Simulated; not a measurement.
# CaSi2 (P-3m1): electron–phonon coupling and resistivity, part 4 of 4

Each step names its level of theory.

So far, coupling constant λ: step 6 (coupling and resistivity: q 2×2×2, k 6×6×4, scattering 8×8×8) 0.227; step 7 (scattering mesh 12×12×8, q mesh 3×3×2) 0.231. Also log mean phonon energy ħω_log (meV): step 6 22.0; step 7 21.4.

## (9) Coupling and resistivity: LDA at its own relaxed cell

Level of this step: DFT LDA, scalar-relativistic, plane waves, PAW; PAW set soft_1.

The functional sets the lattice constant, the bands and the force constants.

input.yaml

```yaml
crystal:
  lattice:
    - [3.8470006056, 0.0, 0.0]
    - [-1.9235003028, 3.3316002528, 0.0]
    - [0.0, 0.0, 4.7096141833]
  atoms:
    - { symbol: Ca, position: [0.0, 0.0, 0.0] }
    - { symbol: Si, position: [0.3333333333, 0.6666666667, 0.4138970121] }
    - { symbol: Si, position: [0.6666666667, 0.3333333333, 0.5861029879] }
kpoints:
  mp_grid: { grid: [6, 6, 4] }
hamiltonian:
  xc: lda
  pseudopotentials: { kind: paw, paw: { folder: soft_1 }, xc_functional: pbe }
scf:
  occupations: { method: methfessel_paxton, width: 0.2 }
output:
  eigenvalues: true
phonons:
  method: dfpt
  qmesh: [2, 2, 2]
  temperatures: { t_max: 1000, t_step: 50 }
  qpath:
    path:
      - [[0.0, 0.0, 0.0], [0.5, 0.0, 0.0], [0.33333333, 0.33333333, 0.0], [0.0, 0.0, 0.0], [0.0, 0.0, 0.5], [0.5, 0.0, 0.5], [0.33333333, 0.33333333, 0.5], [0.0, 0.0, 0.5]]
      - [[0.5, 0.0, 0.5], [0.5, 0.0, 0.0]]
      - [[0.33333333, 0.33333333, 0.5], [0.33333333, 0.33333333, 0.0]]
    npoints: 10
  electrical_resistivity:
    mesh: [8, 8, 8]
    temperatures: [20.0, 50.0, 77.0, 100.0, 150.0, 200.0, 300.0, 400.0, 600.0, 800.0]
  superconductivity: { mesh: [8, 8, 8], eliashberg_equations: false }
  electron_occupations: "off"
```

The run is started by

```
$ dft run input.yaml --threads 4 --pin off --max-ram 12288MiB --backend cpu --events-out ev --progress --plain --runs-dir out
```

Numbers of over 12 decimals in the logs are rounded to 6 here.

What it wrote:

```text
[...]
Crystal: 3 atoms, lattice volume = 60.362 Å³
Basis set: ecut = 420 eV, 1143 PW (Γ), exchange–correlation on 54×54×64 points (8 copies of the dense FFT grid, shifted against one another)
Bands: 13, of which v1, the nominal top of the filled ones, is band 9 counted from 1 (8 counted from 0)
Symmetry: 12 space group operations
k-points: 24 of 144
[...]
SCF iter   1: F=—  HF=-2991.577655 eV  |F-HF|=—  |Δ(HF+E_count)|=         —  Δρ=3.29e-2  dr2=1.07e0  ethr=3.10e-3  ⟨swp⟩=7.0  Hψ=2188  notcnv=0
[...]
SCF iter   9: F=-2991.230435 eV  HF=-2991.230435 eV  |F-HF|=0.00e0  |Δ(HF+E_count)|=  6.09e-11  S|Δr|=    0.00e0  Δρ=1.03e-7  dr2=3.15e-12  ethr=1.00e-12  ⟨swp⟩=6.2  Hψ=1476  notcnv=0
SCF 1 converged in 9 iterations: F = -2991.230435 eV  dr2 = 3.15e-12
[...]
SCF iter   4: F=-2991.230435 eV  HF=-2991.230435 eV  |F-HF|=3.64e-12  |Δ(HF+E_count)|=  4.09e-12  S|Δr|=    0.00e0  Δρ=1.21e-7  dr2=6.11e-12  ethr=1.00e-12  ⟨swp⟩=2.6  Hψ=678  notcnv=0
SCF 2 converged in 4 iterations: F = -2991.230435 eV  dr2 = 6.11e-12
[...]
SCF iter   1: F=—  HF=-2991.577655 eV  |F-HF|=—  |Δ(HF+E_count)|=         —  Δρ=3.29e-2  dr2=1.07e0  ethr=3.10e-3  ⟨swp⟩=7.0  Hψ=2188  notcnv=0
[...]
SCF iter   9: F=-2991.230435 eV  HF=-2991.230435 eV  |F-HF|=0.00e0  |Δ(HF+E_count)|=  6.73e-11  S|Δr|=    0.00e0  Δρ=1.03e-7  dr2=3.14e-12  ethr=1.00e-12  ⟨swp⟩=3.0  Hψ=692  notcnv=0
SCF 3 converged in 9 iterations: F = -2991.230435 eV  dr2 = 3.14e-12
[...]
SCF converged after 9 iterations
[...]
Free energy (F): -2991.230435 eV
[...]
Internal energy: -2991.224347 eV  (E = F + TS)
E sigma→0 (E₀):  -2991.228913 eV
Entropy (-TS):   -0.006088 eV (-2.029 meV/atom)
Fermi energy:    8.357874 eV
[...]
--- Band table (eV; the first three rows and the last of 24) ---
  k-point 0: bands = [... 5 lower, 4.5369, 6.4815, 6.7213, 6.7213, 9.6590, 10.4969, 10.4969, 11.7105]
  k-point 1: bands = [... 5 lower, 3.1647, 6.8937, 6.8937, 8.3090, 9.6274, 9.6274, 9.8112, 11.3010]
  k-point 2: bands = [... 5 lower, 2.3182, 7.1109, 7.1109, 9.1264, 9.1264, 9.9630, 10.5539, 10.7184]
  k-point 23: bands = [... 5 lower, 0.0696, 3.5067, 5.8136, 5.8136, 9.2501, 11.6823, 11.6823, 12.7057]
[...]
ASR residual: 2.302e-5 → 0.000e0 eV/Å²; symmetrization residual: 1.376e-7 eV/Å²
  ASR residual per site (eV/Å²): 2.28e-5 2.30e-5 2.30e-5
  Γ frequencies (cm⁻¹): 0.00 0.00 0.00 196.30 196.30 227.07 263.57 437.80 437.80
--- Phonons (arbitrary-q DFPT): 4 irreducible q on the 2×2×2 mesh ---
[...]
interpolated dispersion: 93 rows × 9 modes
[...]
--- Electrical resistivity: potentials and phonons of a 2×2×2 supercell ---
[...]
at the Fermi level of each mesh (of a tensor a third of its trace):
[...]
8×8×8                     0.3072              3.3215    0.2269    0.2409          22.636
          4×4×4                     0.3761              2.5648    0.2575    0.2609          25.280
  resistivity on the deck's mesh, µΩ·cm:
[...]
20.00     2.2155e-2              no     1.8421e-2     1.8421e-2     2.9625e-2       5.7071e-2         2.7156e-2
     50.00     7.4834e-1              no     6.1196e-1     6.1196e-1      1.0211e0        1.1095e0         7.8166e-1
     77.00      2.3875e0              no      1.9674e0      1.9674e0      3.2277e0        3.0082e0          2.4108e0
    100.00      4.2900e0              no      3.5324e0      3.5324e0      5.8050e0        5.0286e0          4.2826e0
    150.00      9.1511e0              no      7.5025e0      7.5025e0      1.2448e1        9.9509e0          9.0561e0
    200.00      1.4266e1              no      1.1685e1      1.1685e1      1.9426e1        1.5045e1          1.4081e1
    300.00      2.4239e1              no      1.9885e1      1.9885e1      3.2946e1        2.5039e1          2.3891e1
    400.00      3.3788e1              no      2.7769e1      2.7769e1      4.5824e1        3.4714e1          3.3290e1
    600.00      5.2183e1              no      4.3004e1      4.3004e1      7.0541e1        5.3537e1          5.1405e1
    800.00      7.0191e1              no      5.7944e1      5.7944e1      9.4686e1        7.2191e1          6.9146e1
[...]
vibrations of 8 cells: unjudged by the run; compare a larger repeat
[...]
--- Superconductivity: potentials and phonons of a 2×2×2 supercell ---
[...]
mesh         λ    ħω_log (meV)  μ* declared at (meV)
          8×8×8    0.2269          22.636               29.669
          4×4×4    0.2575          25.280               31.725
  λ by the species' shares of the modes' patterns: Ca 0.0797, Si 0.1472
[...]
0.08      0.018         0.018             -             -             -             -              -
      0.10      0.003         0.003             -             -             -             -              -
      0.12      0.000         0.000             -             -             -             -              -
      0.13      0.000         0.000             -             -             -             -              -
      0.14      0.000         0.000             -             -             -             -              -
      0.16      0.000         0.000             -             -             -             -              -
      0.20          -             -             -             -             -             -              -
[...]
vibrations of 8 cells: unjudged by the run; compare a larger repeat
[...]
```

The job ended after 36 s (4 threads of Arm Neoverse V1, shared host; peak memory 0.7 GiB).

Numbers from this step:

- zero point energy: 0.1325 eV/cell
- highest frequency, solved or plainly interpolated: 445.1 cm⁻¹
- Debye temperature (second moment): 493 K
- resistivity at 300 K: 24.24 μΩ cm, mean of the axes
- coupling constant λ: 0.2269
- density of states at the Fermi level: 0.3072 states/eV a spin and cell
- log mean phonon energy ħω_log: 22.64 meV
- transport coupling constant λ_tr: 0.235, 0.235, 0.2528 (xx, yy, zz)
- Drude plasma energy: 3.534, 3.534, 2.849 eV (xx, yy, zz)
- resistivity times mean free path: 29.17, 29.17, 38.71 × 10⁻¹⁶ Ω m² (xx, yy, zz)
- second-moment phonon energy ħω₂: 29.67 meV

Resistivity, by row:

| T (K) | ρ_xx (μΩ cm) | ρ_yy | ρ_zz | ρ by Ziman's lowest order, mean | ρ by relaxation times, mean | within 2 % of the coarser mesh |
| --- | --- | --- | --- | --- | --- | --- |
| 20 | 0.01842 | 0.01842 | 0.02962 | 0.05707 | 0.02716 | no |
| 50 | 0.612 | 0.612 | 1.021 | 1.11 | 0.7817 | no |
| 77 | 1.967 | 1.967 | 3.228 | 3.008 | 2.411 | no |
| 100 | 3.532 | 3.532 | 5.805 | 5.029 | 4.283 | no |
| 150 | 7.502 | 7.502 | 12.45 | 9.951 | 9.056 | no |
| 200 | 11.69 | 11.69 | 19.43 | 15.04 | 14.08 | no |
| 300 | 19.89 | 19.89 | 32.95 | 25.04 | 23.89 | no |
| 400 | 27.77 | 27.77 | 45.82 | 34.71 | 33.29 | no |
| 600 | 43 | 43 | 70.54 | 53.54 | 51.4 | no |
| 800 | 57.94 | 57.94 | 94.69 | 72.19 | 69.15 | no |

Some states were left unconverged by the eigensolver. By its own test the run is not converged in the mesh. λ = 0.227 and 24.2 μΩ cm at 300 K, against 0.227 and 25.6 in the run with q 2×2×2, k 6×6×4, scattering 8×8×8 (-0.0 % and -5.3 %). The run's own test puts 139 % between its two finest meshes on the component of the resistivity at 300 K that moves most, more than that change; on the next coarser mesh the mean ρ changes by -4.1 % between the two runs, against -5.3 % on the finest. By the run's own test λ moves by 13 % between its two finest scattering meshes.

## (10) Resistivity: q 3×3×2, k 9×9×6, scattering 12×12×8

The next rung changes the k mesh of the density and its response.

The mesh is denser.

This step: DFT PBEsol, scalar-relativistic, plane waves, PAW; PAW set soft_1.

input.yaml

```yaml
crystal:
  lattice:
    - [3.8758464709, 0.0, 0.0]
    - [-1.9379232355, 3.3565815049, 0.0]
    - [0.0, 0.0, 4.7917788721]
  atoms:
    - { symbol: Ca, position: [0.0, 0.0, 0.0] }
    - { symbol: Si, position: [0.3333333333, 0.6666666667, 0.4149618842] }
    - { symbol: Si, position: [0.6666666667, 0.3333333333, 0.5850381158] }
kpoints:
  mp_grid: { grid: [9, 9, 6] }
hamiltonian:
  xc: pbesol
  pseudopotentials: { kind: paw, paw: { folder: soft_1 }, xc_functional: pbe }
scf:
  occupations: { method: methfessel_paxton, width: 0.2 }
output:
  eigenvalues: true
phonons:
  method: dfpt
  qmesh: [3, 3, 2]
  temperatures: { t_max: 1000, t_step: 50 }
  qpath:
    path:
      - [[0.0, 0.0, 0.0], [0.5, 0.0, 0.0], [0.33333333, 0.33333333, 0.0], [0.0, 0.0, 0.0], [0.0, 0.0, 0.5], [0.5, 0.0, 0.5], [0.33333333, 0.33333333, 0.5], [0.0, 0.0, 0.5]]
      - [[0.5, 0.0, 0.5], [0.5, 0.0, 0.0]]
      - [[0.33333333, 0.33333333, 0.5], [0.33333333, 0.33333333, 0.0]]
    npoints: 10
  electrical_resistivity:
    mesh: [12, 12, 8]
    temperatures: [20.0, 50.0, 77.0, 100.0, 150.0, 200.0, 300.0, 400.0, 600.0, 800.0]
  superconductivity: { mesh: [12, 12, 8] }
```

What it wrote:

```text
[...]
Crystal: 3 atoms, lattice volume = 62.339 Å³
Basis set: ecut = 420 eV, 1241 PW (Γ), exchange–correlation on 54×54×72 points (8 copies of the dense FFT grid, shifted against one another)
Bands: 13, of which v1, the nominal top of the filled ones, is band 9 counted from 1 (8 counted from 0)
Symmetry: 12 space group operations
k-points: 62 of 486
[...]
0.14      0.000         0.000    none_found    none_found    none_found    none_found     none_found
      0.16      0.000         0.000    none_found    none_found    none_found    none_found     none_found
      0.20      0.000         0.000    none_found    none_found    none_found    none_found     none_found
  none_found: no transition down to 0.1 K
[...]
vibrations of 18 cells: unjudged by the run; compare a larger repeat
[...]
[key lines of the parts left out:]
SCF converged after 10 iterations
Free energy (F): -3037.957085 eV
Fermi energy:    8.262458 eV
```

Run time: 8.1 min. Hardware: 4 threads; peak memory 3.4 GiB; 32 min of CPU time.

This step gave:

| Item | Value |
| --- | --- |
| volume per atom | 20.78 Å³/atom |
| zero point energy | 0.1305 eV/cell |
| highest frequency, solved or plainly interpolated | 440.8 cm⁻¹ |
| Debye temperature (second moment) | 485 K |
| resistivity at 300 K | 21.41 μΩ cm, mean of the axes |
| coupling constant λ | 0.2453 |
| density of states at the Fermi level | 0.3201 states/eV a spin and cell |
| log mean phonon energy ħω_log | 21.26 meV |
| transport coupling constant λ_tr | 0.2567, 0.2567, 0.2449 (xx, yy, zz) |
| Drude plasma energy | 4.007, 4.007, 2.906 eV (xx, yy, zz) |
| resistivity times mean free path | 24.93, 24.93, 38.66 × 10⁻¹⁶ Ω m² (xx, yy, zz) |
| second-moment phonon energy ħω₂ | 29.06 meV |

Solved on the 3×3×2 mesh alone; all other wavevectors are interpolated. Phonon branches along the path, in cm⁻¹:

| point | branch 1 | branch 2 | branch 3 | branch 4 | branch 5 | branch 6 | branch 7 | branch 8 | branch 9 |
| --- | --- | --- | --- | --- | --- | --- | --- | --- | --- |
| Γ | 0 | 0 | 0 | 188 | 188 | 221 | 287 | 436 | 436 |
| halfway | 89 | 96 | 156 | 179 | 183 | 205 | 303 | 425 | 427 |
| M | 124 | 149 | 150 | 156 | 176 | 240 | 369 | 376 | 418 |
| halfway | 111 | 122 | 127 | 204 | 208 | 238 | 358 | 368 | 420 |
| K | 98 | 116 | 116 | 229 | 229 | 242 | 352 | 352 | 423 |
| halfway | 73 | 138 | 155 | 168 | 191 | 212 | 307 | 420 | 424 |
| Γ | 0 | 0 | 0 | 188 | 188 | 221 | 287 | 436 | 436 |
| halfway | 70 | 70 | 85 | 172 | 172 | 202 | 295 | 438 | 438 |
| A | 126 | 126 | 134 | 134 | 142 | 168 | 302 | 441 | 441 |
| halfway | 89 | 105 | 121 | 182 | 196 | 226 | 300 | 423 | 425 |
| L | 91 | 96 | 163 | 190 | 205 | 222 | 365 | 377 | 415 |
| halfway | 116 | 131 | 160 | 183 | 210 | 213 | 359 | 371 | 419 |
| H | 147 | 157 | 157 | 191 | 191 | 209 | 359 | 359 | 423 |
| halfway | 86 | 111 | 148 | 164 | 209 | 227 | 306 | 416 | 424 |
| A | 126 | 126 | 134 | 134 | 142 | 168 | 302 | 441 | 441 |
| jump to L | 91 | 96 | 163 | 190 | 205 | 222 | 365 | 377 | 415 |
| halfway | 111 | 118 | 139 | 190 | 197 | 227 | 367 | 377 | 416 |
| M | 124 | 149 | 150 | 156 | 176 | 240 | 369 | 376 | 418 |
| jump to H | 147 | 157 | 157 | 191 | 191 | 209 | 359 | 359 | 423 |
| halfway | 120 | 132 | 132 | 214 | 214 | 228 | 356 | 356 | 423 |
| K | 98 | 116 | 116 | 229 | 229 | 242 | 352 | 352 | 423 |

The phonon branches as a text plot (rows in cm⁻¹):

```
    432 |*****      **  **************       **   *****     *****
    413 |    *******  ***             *******  ****    *****
    395 |      *       *                *       *
    377 |       ***   *                  ****  *       *****
    358 |      * *****                   ******        **   *****
    340 |            **                 *      **
    321 |    **        **              *         *
    303 |   *            *      *******           *****
    285 |***              ******
    266 |
    248 |       **  *                                      *    *
    230 |      *  ******              *****      ***   ****   ***
    211 |******   **  * ********     **************    *    ***
    193 |*** **  *     *  ***** *   ******** ***   *   **** *
    174 |  ******       ***    *******      *   **  ***   **
    156 |   ** **       **       * **    *********** * *   **
    138 |     ** *     **         **   **   ****   **** *******
    119 |    **********  **      ******    **  **** *** ****  ***
    101 |  ***     ****         **   *******     * **  **      **
     83 | * *          ** **    *   **   *        **
     64 |  *             * *   *
     46 |***              * *
     28 |**                ** *
      9 |                   **
         Γ      M   K        Γ    A      L    H      A|L  M|H   K
```

By its own test the run is not converged in the mesh. λ = 0.245 and 21.4 μΩ cm at 300 K, against 0.231 and 20.7 in the run with q 3×3×2, k 6×6×4, scattering 12×12×8 (+6.4 % and +3.6 %). N(E_F) moves by +2.3 % and the coupling-weighted phonon energy by -0.3 %; λ goes as N/ω², which would give +2.9 % if the matrix elements stayed. The run's own test puts 102 % between its two finest meshes on the component of the resistivity at 300 K that moves most, more than that change; on the next coarser mesh the mean ρ changes by +2.7 % between the two runs, against +3.6 % on the finest.

## (11) Cost and result by level

Times are for 4 threads of Arm Neoverse V1, shared host. Results by setting:

| no. | run | resistivity at 300 K (μΩ cm, mean of the axes) | coupling constant λ | log mean phonon energy ħω_log (meV) | time | memory (GiB) |
| --- | --- | --- | --- | --- | --- | --- |
| 1 | q 2×2×2, k 6×6×4, scattering 8×8×8 | 25.59 | 0.227 | 21.97 | 38 s | 0.72 |
| 2 | q 3×3×2, k 6×6×4, scattering 12×12×8 | 20.66 | 0.2305 | 21.37 | 6.6 min | 3.3 |
| 3 | q 3×3×2, k 9×9×6, scattering 12×12×8 | 21.41 | 0.2453 | 21.26 | 8.1 min | 3.4 |

The Eliashberg function α²F, α²F has structure finer than the step of the table below, so its rows give means over 2 meV, whole bins alone (the curve runs from 0.213 to 54.2 meV). Peaks (meV: height): q 2×2×2, k 6×6×4, scattering 8×8×8 26.1: 0.199, 35.5: 0.120, 52.1: 0.528; q 3×3×2, k 6×6×4, scattering 12×12×8 26.1: 0.171, 37.2: 0.292, 51.6: 0.432; q 3×3×2, k 9×9×6, scattering 12×12×8 26.1: 0.186, 36.8: 0.327, 51.6: 0.489.

The runs together, line α²F. Eliashberg function α²F, α²F against phonon energy; means over each step:

| phonon energy (meV) | q 2×2×2, k 6×6×4, scattering 8×8×8 | q 3×3×2, k 6×6×4, scattering 12×12×8 | q 3×3×2, k 9×9×6, scattering 12×12×8 |
| --- | --- | --- | --- |
| 2 | 2.8e-5 | 1.2e-4 | 1.4e-4 |
| 4 | 5.8e-4 | 0.00291 | 0.00336 |
| 6 | 0.00498 | 0.00966 | 0.0107 |
| 8 | 0.0150 | 0.0164 | 0.0179 |
| 10 | 0.0454 | 0.0378 | 0.0403 |
| 12 | 0.0564 | 0.0664 | 0.0693 |
| 14 | 0.0439 | 0.0447 | 0.0474 |
| 16 | 0.0555 | 0.0538 | 0.0586 |
| 18 | 0.0469 | 0.0442 | 0.0457 |
| 20 | 0.0439 | 0.0321 | 0.0324 |
| 22 | 0.0696 | 0.0779 | 0.0811 |
| 24 | 0.0946 | 0.0887 | 0.0934 |
| 26 | 0.170 | 0.135 | 0.145 |
| 28 | 0.0769 | 0.114 | 0.124 |
| 30 | 0.00738 | 0.0156 | 0.0168 |
| 32 | 8.9e-5 | 0 | 0 |
| 34 | 0.0326 | 0 | 0 |
| 36 | 0.0936 | 0.0665 | 0.0904 |
| 38 | 0.0651 | 0.128 | 0.124 |
| 40 | 0.0494 | 0.0435 | 0.0452 |
| 42 | 0.0437 | 0.0376 | 0.0396 |
| 44 | 0.0532 | 0.0406 | 0.0422 |
| 46 | 0.0238 | 0.0340 | 0.0351 |
| 48 | 0.0554 | 0.0482 | 0.0505 |
| 50 | 0.0346 | 0.0388 | 0.0413 |
| 52 | 0.233 | 0.235 | 0.245 |

## (12) All runs side by side

Series, by row:

| run | change | level of theory | method | q mesh or supercell | k mesh | scattering mesh | smearing | volume (Å³/atom) | N(E_F) (states/eV/spin) | lambda | omega_log (meV) | rho 300 K (μΩ cm) | core-minutes | wall (s) |
| --- | --- | --- | --- | --- | --- | --- | --- | --- | --- | --- | --- | --- | --- | --- |
| a | - | PBEsol, scalar-relativistic, PAW; PAW set soft_1 | dfpt | 2x2x2 | 6x6x4 | 8x8x8 | methfessel_paxton 0.2 | 20.78 | 0.3069 | 0.227 | 21.97 | 25.59 | 2.4 | 38 |
| b | - | PBEsol, scalar-relativistic, PAW; PAW set soft_1 | dfpt | 3x3x2 | 6x6x4 | 12x12x8 | methfessel_paxton 0.2 | 20.78 | 0.313 | 0.2305 | 21.37 | 20.66 | 26 | 390 |
| w0 | LDA at its own relaxed cell | LDA, scalar-relativistic, PAW; PAW set soft_1 | dfpt | 2x2x2 | 6x6x4 | 8x8x8 | methfessel_paxton 0.2 | 20.12 | 0.3072 | 0.2269 | 22.64 | 24.24 | 2.3 | 36 |
| c | - | PBEsol, scalar-relativistic, PAW; PAW set soft_1 | dfpt | 3x3x2 | 9x9x6 | 12x12x8 | methfessel_paxton 0.2 | 20.78 | 0.3201 | 0.2453 | 21.26 | 21.41 | 32 | 480 |

## (13) Summary of results

| Property | Result |
| --- | --- |
| run | PBEsol, q 3×3×2, k 9×9×6, scattering 12×12×8 |
| coupling constant λ | 0.245 |
| log mean phonon energy ħω_log | 21.3 meV |
| states at the Fermi level | 0.320 states/eV/spin/cell |
| resistivity at 300 K | 16.8, 16.8, 30.6 μΩ cm (xx, yy, zz) |
| Drude plasma energy | 4.01, 4.01, 2.91 eV (xx, yy, zz) |
| resistivity times mean free path | 24.9, 24.9, 38.7 × 10⁻¹⁶ Ω m² (xx, yy, zz) |
| change between its two finest scattering meshes | λ 5 %, resistivity at 300 K 102 % |
| time of that run | 8.1 min |

What this shows: On the last rung that gave a resistivity at the base settings (q 3×3×2, k 9×9×6, scattering 12×12×8), CaSi2 (P-3m1) has λ = 0.25 and a phonon-limited resistivity of 21.4 μΩ cm at 300 K. Across the runs of step 11 the resistivity at 300 K runs from 20.7 μΩ cm, mean of the axes (q 3×3×2, k 6×6×4, scattering 12×12×8) to 25.6 μΩ cm, mean of the axes (q 2×2×2, k 6×6×4, scattering 8×8×8), while the wall time spans a factor of 13. The coupling is weak (λ = 0.25), so phonons raise the electrons' mass at the Fermi surface by about 25 %. Values of ρ(T) under 50 K rest on the softest modes, mostly interpolated ones, and are the least sure of the table. The high-temperature form ρ = 2π k_B T λ_tr/(ħ ε₀ ω_p²) gives 19.3 μΩ cm along x at 300 K, against 16.8 from the Boltzmann equation. Conduction is anisotropic: the resistivity differs by a factor of 1.8 between the axes. By their share in the modes' patterns, Si atoms take 65 % of λ. The three lowest branches give 40 % of λ. By the run's own test, which takes the component that moves most, the resistivity at 300 K moves by 102 % between its two finest scattering meshes, so it is not converged. In the run quoted no mode is imaginary at the wavevectors of the 3×3×2 mesh; wavevectors off that mesh are interpolated. On the same meshes, LDA at its own relaxed cell moves λ from 0.227 to 0.227 and the resistivity at 300 K from 25.6 to 24.2 μΩ cm. Only scattering by harmonic phonons counts; impurities, grain boundaries and thermal expansion are left out. The PAW files were made for PBE; under other functionals the run regenerates their frozen core.

[Logs are printed without paths, hosts, clocks, repeated set-up lines and the standing remarks that a program may print on its own settings, such as how far it seeks lower states.]

[Hosts, paths, dates, database ids (printed as entryN), source tags and the programs' standing remarks are cut or masked in the printed files.]
